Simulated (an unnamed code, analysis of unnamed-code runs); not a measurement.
# FeSO4 (Pnma): a line between two Fe sites for an added hole, part 2 of 2

Question: does an added hole stay on the Fe atom where it is started in FeSO4 (Pnma), and if so, how high is the barrier for a hop to another Fe site nearby? Model: a cell of 48 host atoms.

unnamed code; plane-wave PAW DFT, PBEsol+U; relaxation of all atoms of a supercell at fixed charge in a uniform background; PAW set soft_1.

So far. Step 2 (The cell without the carrier): The largest displacement from an ideal site is 0.010 Å. Step 3 (The hole on the first site): The largest changes of the moments are -0.49 μB on Fe8, -0.06 μB on O36 and -0.06 μB on O43. The largest part sits on the chosen site.

### 4. The hole on the second site

The same start is made on the second site, to get the end of the hop.

Input file B.relax/input.yaml:

```yaml
crystal:
  lattice:
    - [2.6e-07, 6.77286251, 4.82609094]
    - [8.74934011, 3.3e-07, 4.82609094]
    - [8.74934037, 6.77286284, 0.0]
  atoms:
    - { symbol: Fe, position: [0.251034, 0.250485, 0.249272], spin: 4.0 }
    - { symbol: Fe, position: [0.751048, 0.75038, 0.749311], spin: 4.0 }
[... 6 atom lines left out ...]
    - { symbol: S, position: [0.226026, 0.299008, 0.524088] }
[... 3 atom lines left out ...]
    - { symbol: S, position: [0.275914, 0.202329, 0.974145] }
[... 3 atom lines left out ...]
    - { symbol: O, position: [0.04974, 0.172528, 0.711287] }
[... 3 atom lines left out ...]
    - { symbol: O, position: [0.449981, 0.320814, 0.800103] }
[... 13 atom lines left out ...]
    - { symbol: O, position: [0.13504, 0.188496, 0.929495] }
[... 7 atom lines left out ...]
    - { symbol: O, position: [0.35992, 0.30329, 0.572196] }
[... 4 atom lines left out ...]
    - { symbol: O, position: [0.823973, 0.515863, 0.608158] }
total_charge: 1
basis:
  ecutwfc: 420
  xc_grid: 2
hamiltonian:
  xc: pbesol
  hubbard:
    sites: [{ species: Fe, l: d, u_eff: 4.0 }]
    projectors: ortho-atomic
  pseudopotentials: { kind: paw, paw: { folder: soft_1 }, xc_functional: pbe }
kpoints:
  mp_grid: { grid: [1, 1, 1] }
magnetization:
  spin_polarized: true
  initial_magnetization: -1
  spin_locking: { lock_magnetization: hard }
scf:
  occupations: { method: fermi_dirac, width: 0.01 }
  max_iter: 120
  lower_state_search: "off"
output:
  forces: true
relax:
  f_tol: 0.015
  max_steps: 70
  escape_saddle: false
checkpoint:
  write: "../B.relax.run"
  compress: false
  write_wavefunctions: true
  write_every: 100000
```

Command:

```sh
dft run input.yaml --threads 8 --pin off --max-ram 18841MiB --backend cpu --events-out ev --progress --plain --runs-dir out
```

Numbers of over 12 decimals in the logs are rounded to 6 here.

The log of the run:

```text
[...]
Crystal: 48 atoms, lattice volume = 571.970 Å³
Basis set: ecut = 420 eV, 11187 PW (Γ), exchange–correlation on 120×144×150 points (8 copies of the dense FFT grid, shifted against one another)
Bands: 232, of which v1, the nominal top of the filled ones, is band 184 counted from 1 (183 counted from 0)
Symmetry: 1 space group operations
[...]
k-points: 1
[...]
Starting moments: Σ|m| = 33 μB on 8 of 48 sites
[...]
SCF iter   1: F=—  HF=-60682.298380 eV  |F-HF|=—  |Δ(HF+E_count)|=         —  Δρ=2.73e-1 (↑2.62e-1 ↓2.73e-1)  dr2=1.32e3  dr2_m=1.30e2  M=-1.000 μB ∫|m|=7.255 μB  β_m=0.30  ethr=3.10e-3  ⟨swp⟩=6.0  Hψ=1970  notcnv=0  defer=32
[...]
F+E_penalty+E_count = -60596.12322950 eV   max|allowed force component| = 1.013e-2 eV/Å
  atoms:
    - { symbol: Fe, position: [0.251571, 0.245012, 0.251645] }
    - { symbol: Fe, position: [0.750486, 0.756133, 0.746721] }
[...]
- { symbol: Fe, position: [0.001027, 0.000602, -0.000841] }
    - { symbol: Fe, position: [0.501022, 0.500602, 0.499164] }
    - { symbol: S, position: [0.228813, 0.293856, 0.529717] }
[...]
- { symbol: S, position: [0.276458, 0.196054, 0.978093] }
[...]
- { symbol: O, position: [0.055390, 0.171839, 0.710614] }
[...]
- { symbol: O, position: [0.446478, 0.316925, 0.801864] }
[...]
- { symbol: O, position: [0.212470, 0.822697, 0.030217] }
    [... 3 atoms left out ...]
    - { symbol: O, position: [0.281736, 0.681388, 0.469091] }
    [... 3 atoms left out ...]
    - { symbol: O, position: [0.141338, 0.185136, 0.932118] }
    [... 7 atoms left out ...]
    - { symbol: O, position: [0.365069, 0.298457, 0.574759] }
    [... 5 atoms left out ...]
[key lines of the parts left out:]
SCF converged after 4 iterations
Magnetization: -1.0000 μB (183.0000 up, 184.0000 down)
Free energy (F): -60596.123229 eV
Fermi energy:    6.180495 (↑ 6.180476, ↓ 7.470371) eV
```

It took 38 s on 8 threads of Arm Neoverse V2, shared host; peak memory 1.2 GiB; 4.6 min of CPU time.

Distances from Fe7 without and with the hole:

```csv
atom,without (Å),with (Å)
O35,2.02,1.94
O44,2.02,1.94
O27,2.15,2.09
O32,2.15,2.09
O17,2.29,2.18
O22,2.29,2.18
```

The largest changes of the moments are -0.49 μB on Fe7, -0.06 μB on O35 and -0.06 μB on O44. The largest part sits on the chosen site.

### 5. Points on the line between the two structures

All atoms move on the straight line between the two relaxed structures, 2.55 amu^1/2 Å long in mass-weighted terms. Each point starts from the state of the point before, once from either end, so that both localised states can be followed; the midpoint is also started with the carrier shared.

Input file A.x0500/input.yaml:

```yaml
crystal:
  lattice:
    - [2.6e-07, 6.77286251, 4.82609094]
    - [8.74934011, 3.3e-07, 4.82609094]
    - [8.74934037, 6.77286284, 0.0]
  atoms:
    - { symbol: Fe, position: [0.251029, 0.250574, 0.249182], spin: 4.0 }
    - { symbol: Fe, position: [0.751028, 0.750572, 0.749183], spin: 4.0 }
[... 6 atom lines left out ...]
    - { symbol: S, position: [0.227194, 0.299497, 0.524989] }
[... 3 atom lines left out ...]
    - { symbol: S, position: [0.274849, 0.201692, 0.973361] }
[... 3 atom lines left out ...]
    - { symbol: O, position: [0.055471, 0.178051, 0.70355] }
[... 3 atom lines left out ...]
    - { symbol: O, position: [0.446569, 0.323129, 0.7948] }
[... 13 atom lines left out ...]
    - { symbol: O, position: [0.139148, 0.193932, 0.927865] }
[... 7 atom lines left out ...]
    - { symbol: O, position: [0.362872, 0.307254, 0.570509] }
[... 4 atom lines left out ...]
    - { symbol: O, position: [0.826447, 0.51688, 0.604328] }
total_charge: 1
basis:
  ecutwfc: 420
  xc_grid: 2
hamiltonian:
  xc: pbesol
  hubbard:
    sites: [{ species: Fe, l: d, u_eff: 4.0 }]
    projectors: ortho-atomic
  pseudopotentials: { kind: paw, paw: { folder: soft_1 }, xc_functional: pbe }
kpoints:
  mp_grid: { grid: [1, 1, 1] }
magnetization:
  spin_polarized: true
  initial_magnetization: -1
  spin_locking: { lock_magnetization: hard }
scf:
  occupations: { method: fermi_dirac, width: 0.01 }
  max_iter: 120
  lower_state_search: "off"
output:
  forces: true
  eigenvalues: true
  eigenstates: { localisation: true }
  write_density: true
  write_potential: true
  volumetric_format: npy
checkpoint:
  read: "../A.x0375.run"
  write: "../A.x0500.run"
  compress: false
  write_wavefunctions: true
  write_every: 100000
```

The log of the run:

```text
[...]
Warning: checkpoint.read: the run can stay near the saved state's solution: 48 site(s) moved relative to the saved geometry (max |Δs| = 2.200e-3 fractional); [...]
[...]
Crystal: 48 atoms, lattice volume = 571.970 Å³
Basis set: ecut = 420 eV, 11187 PW (Γ), exchange–correlation on 120×144×150 points (8 copies of the dense FFT grid, shifted against one another)
Bands: 232, of which v1, the nominal top of the filled ones, is band 184 counted from 1 (183 counted from 0)
Symmetry: 1 space group operations
[...]
k-points: 1
[...]
Starting moments: Σ|m| = 33 μB on 8 of 48 sites; this step starts from the density that it was given
[...]
SCF iter  18: F=-60595.923049 eV  HF=-60595.923049 eV  |F-HF|=4.50e-8  |Δ(HF+E_count)|=   4.64e-8  Δρ=2.78e-6 (↑2.78e-6 ↓9.64e-7)  dr2=6.67e-8  dr2_m=7.58e-9  M=-1.000 μB ∫|m|=32.035 μB  ethr=2.72e-11  ⟨swp⟩=7.5  Hψ=3243  notcnv=0
SCF 1 converged in 18 iterations: F = -60595.923049 eV  dr2 = 6.67e-8
[...]
SCF converged after 18 iterations
Stability checked in part: among states of this total moment the steps that led to this state did not find it unstable. No probe was made; neither looks for a lower state of another moment (fixed_total_moment; see scf.lower_state_search)
Magnetization: -1.0000 μB (183.0000 up, 184.0000 down)
Absolute magnetization: 32.0468 μB (∫|ρ↑−ρ↓|, with the PAW one-centre terms)
[...]
Per-site moments (μB) at R_I (Å): [(3.395354, 0.834386), (3.395352, 0.834384), (3.384501, 0.832153), [... 45 left out ...]
Free energy (F): -60595.923049 eV
[...]
Internal energy: -60595.923049 eV  (E = F + TS)
E sigma→0 (E₀):  -60595.923049 eV
Entropy (-TS):   -0.000000 eV (-0.000 meV/atom)
Fermi energy:    6.221641 (↑ 6.221641, ↓ 7.456867) eV
[...]
--- Forces (eV/Å), atoms counted from 1 ---
  atom   1  Fe    -0.05217087    -0.03814680     0.17906826
  atom   2  Fe     0.05258653     0.03803144    -0.17872690
  [... 4 atoms left out ...]
  atom   7  Fe     0.00004236    -0.00001507    -0.00021202
  atom   8  Fe    -0.00001042    -0.00011817    -0.00002821
  atom   9  S      0.01995577    -0.75615275    -1.15633477
  [... 3 atoms left out ...]
  atom  13  S     -0.12337809    -0.85393048    -1.11615413
  [... 3 atoms left out ...]
  atom  17  O     -0.28668910    -0.19631022     0.71032903
  [... 3 atoms left out ...]
  atom  21  O     -0.28611837    -0.15891822     0.69619475
  [... 5 atoms left out ...]
  atom  27  O     -0.55241159     0.34099280    -0.04796919
  [... 3 atoms left out ...]
  atom  31  O     -0.57764297     0.31008245    -0.03467083
  [... 3 atoms left out ...]
  atom  35  O      0.43758767     0.57394155     0.79004763
  [... 7 atoms left out ...]
  atom  43  O      0.42231576     0.51134813     0.77190266
  [... 5 atoms left out ...]
  max |Σ_I F_I| component: 2.10e-6 eV/Å
--- Band table (eV) ---
[...]
Occupation matrices written to <dir>
```

It took 8.5 s on 8 threads; peak memory 1.2 GiB; 61 s of CPU time.

States next to the filling edge at the first k-point, on the run's own zero (eigenstates.tsv). The participation number counts the atoms that a state is spread over, of 48; bands count from 0.

```csv
spin,band,energy (eV),occupation,participation,largest share on,share
down,178,5.192,1.00,18.8,Fe6,0.11
down,179,5.251,1.00,11.8,Fe7,0.17
down,180,5.397,1.00,2.7,Fe3,0.43
down,181,5.532,1.00,2.7,Fe1,0.43
down,182,5.570,1.00,6.7,Fe3,0.24
down,183,5.607,1.00,3.4,Fe1,0.38
down,184,9.307,0.00,5.0,Fe4,0.31
down,185,9.330,0.00,2.7,Fe3,0.43
down,186,9.457,0.00,2.9,Fe1,0.41
down,187,9.504,0.00,2.8,Fe4,0.43
down,188,9.514,0.00,4.6,Fe1,0.30
up,177,4.916,1.00,25.7,O27,0.07
up,178,5.026,1.00,15.8,Fe3,0.11
up,179,5.140,1.00,13.9,Fe1,0.10
up,180,5.595,1.00,2.4,Fe6,0.59
up,181,5.661,1.00,2.6,Fe5,0.56
up,182,6.055,1.00,1.4,Fe7,0.84
up,183,6.388,0.00,1.4,Fe8,0.84
up,184,6.449,0.00,1.5,Fe8,0.80
up,185,6.528,0.00,1.4,Fe8,0.84
up,186,6.616,0.00,1.4,Fe8,0.83
up,187,7.185,0.00,1.8,Fe8,0.74
```

Under PBEsol+U (4 eV) at the zone centre alone, the highest filled state is spin up, spread over 1 of 48 atoms, and the lowest empty one, 0.33 eV above it, is spin up, spread over 1 of 48 atoms.

Spin density in the ac plane at fractional y = 0.250, through the centre, with atoms of Fe and S and O within 0.45 Å of it.

Ten even steps from '0' (-0.1 e/Å³) to '9' (6.0 e/Å³), each cell a mean:
```
00000000000000000000000
00000000000000000000000
00000000000000000000000
00000000000000000000000
00000000000000002200000
00000000000000016940000
00000000000000002651000
00000000000000000100000
00000000000000000000000
00000000000000000000000
00000000000000000000000
00000000000000000000000
00000000000000000000000
00000000000000000000000
00000000000000000000000
00000000000000000000000
00002310000000000000000
00003972000000000000000
00000474000000000000000
00000011000000000000000
00000000000000000000000
00000000000000000000000
00000000000000000000000
00000000000000000000000
```
Columns run along a (8.3 Å), rows up along c (11.1 Å). Atoms in or near the plane, at fractional coordinates: Fe at (0.25, 0.25), Fe at (0.75, 0.75), S at (0.23, 0.52), S at (0.80, 0.45), S at (0.27, 0.97), S at (0.70, 0.05), O at (0.32, 0.44), O at (0.19, 0.06), O at (0.14, 0.93), O at (0.36, 0.57).

Valence density in the ac plane at fractional y = 0.250, through the centre, with atoms of Fe and S and O within 0.45 Å of it. It is the smooth field of the valence electrons, not physical close to the nuclei.

Ten steps, logarithmic in the rise over the least value, from '0' (0 e/Å³) to '9' (25 e/Å³), each cell a mean:
```
12223333210000013443100
13454333321000012454200
02465433443200001344210
00244322345321122222110
00011110134321257741000
00000000001211158984100
32100000000000026986212
44421122210000112454212
34543235531001232211101
12343334553000245320000
00133333442100135431000
00012343211000023432110
10002455310000012333332
42101356531000012322344
54200246641000002333334
33222223331000001233222
11136752110000000122210
00137996200000000011100
00014897410000111000000
01122355322211233210000
01344211123433333310000
01366521013554333321000
00246541001344332321000
00124442100112233432000
```
Columns run along a (8.3 Å), rows up along c (11.1 Å). Atoms in or near the plane, at fractional coordinates: Fe at (0.25, 0.25), Fe at (0.75, 0.75), S at (0.23, 0.52), S at (0.80, 0.45), S at (0.27, 0.97), S at (0.70, 0.05), O at (0.32, 0.44), O at (0.19, 0.06), O at (0.14, 0.93), O at (0.36, 0.57).

Electrostatic potential energy in the ac plane at fractional y = 0.250, through the centre, with atoms of Fe and S and O within 0.45 Å of it. With pseudopotentials it is smooth inside the atoms' cores, unlike the true potential.

Ten even steps from '0' (-42 eV) to '9' (12 eV), each cell a mean:
```
99874002689999987447999
98544200279999998535999
99523531346999999866899
99965787643699866789999
99999999986698720148999
99999999999999720004899
88999999999999961001699
64688998999999987424789
84355774479999988888899
98630144248999854699999
99840004668999974479999
99974114799999975347999
99998523799999973002688
68999720379999985010254
36999952259999998510154
78876687789999999876678
99841026899999999998899
99850001699999999999999
99984000489999999999999
99998532589998888999999
99745887887577435799999
99721389997435200279999
99851169999866401038999
99984247899999841137999
```
Columns run along a (8.3 Å; values clipped at the 3rd and 97th percentile), rows up along c (11.1 Å). Atoms in or near the plane, at fractional coordinates: Fe at (0.25, 0.25), Fe at (0.75, 0.75), S at (0.23, 0.52), S at (0.80, 0.45), S at (0.27, 0.97), S at (0.70, 0.05), O at (0.32, 0.44), O at (0.19, 0.06), O at (0.14, 0.93), O at (0.36, 0.57).

Free energies from the first end:

```csv
started from,fraction,energy (eV),moment change on Fe8 (μB),on Fe7 (μB)
first site,0,0.000,-0.49,0.00
first site,0.125,0.012,-0.49,0.01
first site,0.25,0.050,-0.49,0.01
first site,0.375,0.113,-0.50,0.02
first site,0.5,0.200,-0.49,0.03
first site,0.625,0.113,0.02,-0.50
second site,0.875,0.012,0.01,-0.49
second site,0.75,0.050,0.01,-0.49
second site,0.625,0.113,0.02,-0.50
second site,0.5,0.200,0.03,-0.49
second site,0.375,0.113,-0.50,0.02
shared,0.5,0.214,-0.28,-0.28
second site,1,0.000,0.00,-0.49
```

### 6. Outcome

| Item | Value |
| --- | --- |
| barrier forward | 0.20 eV |
| barrier backward | 0.20 eV |
| distance of the two sites without the carrier | 4.83 Å |
| carrier at the midpoint | on one site |

**Reading.** On this line the hole must cross 0.20 eV to hop 4.83 Å; both ends have the same energy within 0.005 eV. At the midpoint the lowest state found keeps the carrier on one site. With an assumed attempt frequency of 1e13 per second the rate at 300 K would be 4e+09 per second for this barrier, if every crossing succeeded. A straight line need not be the lowest path, so the true barrier at this U can be lower, or higher if the ends can still break their symmetry. The second site lies about half a repeat away: the first meets it and its image at 4.83 and 4.83 Å, so the cell models a chain, and nothing is concluded on the coupling of a single pair. A shorter hop, 3.39 Å to Fe3 (opposite spin), was not computed. No run compares the localised hole with one spread in the band, so its binding is unknown and the barrier may exceed it. The magnetic order was assumed and need not be the ground state. The total moment is locked, so a carrier of the other spin direction was not tried. The program's search for lower electronic states was switched off in all runs, so that each state is followed; none is shown to be the lowest at its structure. No image-charge correction is applied; it nearly cancels along the line while the charge stays localised. Limits: sampling at the zone centre alone can move energies of charged and open-shell states by tenths of an eV or more in cells of this size; the images are only 8.3 Å apart; gap and trapping depend on the U chosen (Fe d 4.0 eV).

[Logs are printed without paths, hosts, clocks, repeated set-up lines and the standing remarks that a program may print on its own settings, such as how far it seeks lower states.]

[Hosts, paths, dates, database ids (printed as entryN), source tags and the programs' standing remarks are cut or masked in the printed files.]
